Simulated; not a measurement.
### Anharmonic phonons and stability of InP (F-43m)

Symmetry: F-43m, No. 216, cubic system. Conventional cell: a = 5.960 Å, b = 5.960 Å, c = 5.960 Å, α = 90.00°, β = 90.00°, γ = 90.00°. Nearest to In lie 4 P at 2.58 Å. Nearest to P lie 4 In at 2.58 Å. Farther neighbours are not listed.

```
method              : DFT PBE, scalar-relativistic, plane waves, PAW; PAW set soft_1
program             : unnamed code
settings of one run : cutoff 420 eV, 6×6×6 k-mesh, fixed occupations, search for lower states off, temperatures (50, 200, 400, 800) K, max frames 96, frequency error target 3 cm⁻¹ or %, atoms in the supercell 16, 2×2×2 supercell, PAW set soft 1
cost                : 5 runs, 6.3 min in all on 8 threads of Arm Neoverse V2, shared host (the runs of this entry)
notes               : The database entry behind the starting cell differs from later determinations by our own check (0.1 to 0.3 % short, probably kX units). The program’s warnings: phonon interpolation lacks dipole term. The pressure column includes -0.014 GPa of the lattice at rest on the supercell’s coarser k-mesh; in the Gaussian the ions’ motion adds +0.62 GPa at 800 K, from the supercell’s own modes alone. The cell is held fixed, the 16-atom supercell samples only its own wavevectors, and LO–TO splitting and linewidths are not included; the verdicts are statistical.
50 K                : stable; softest mode 52.7 cm⁻¹ (harmonic 53.4); pressure 0.211 GPa
200 K               : stable; softest mode 52.5 cm⁻¹ (harmonic 53.4); pressure 0.218 GPa
400 K               : stable; softest mode 51.7 cm⁻¹ (harmonic 53.4); pressure 0.325 GPa
800 K               : stable; softest mode 49.9 cm⁻¹ (harmonic 53.4); pressure 0.610 GPa
```

At fixed cell InP is judged stable at 50 K, stable at 200 K, stable at 400 K and stable at 800 K. The crystal is harmonically stable on these wavevectors; at fixed cell its lowest frequency is 53.4 cm⁻¹ in the harmonic picture and 49.9 cm⁻¹ from the free energy at 800 K.

[Logs are printed without paths, hosts, clocks, repeated set-up lines and the standing remarks that a program may print on its own settings, such as how far it seeks lower states.]

[Hosts, paths, dates, database ids (printed as entryN), source tags and the programs' standing remarks are cut or masked in the printed files.]

[A step with changed settings may run another functional than the one named; its input shows which.]

[Pressures of single members of a volume series are the stress at the run's cutoff; with an incomplete basis they can lie off −dE/dV of the same runs, and they are not shown converged.]
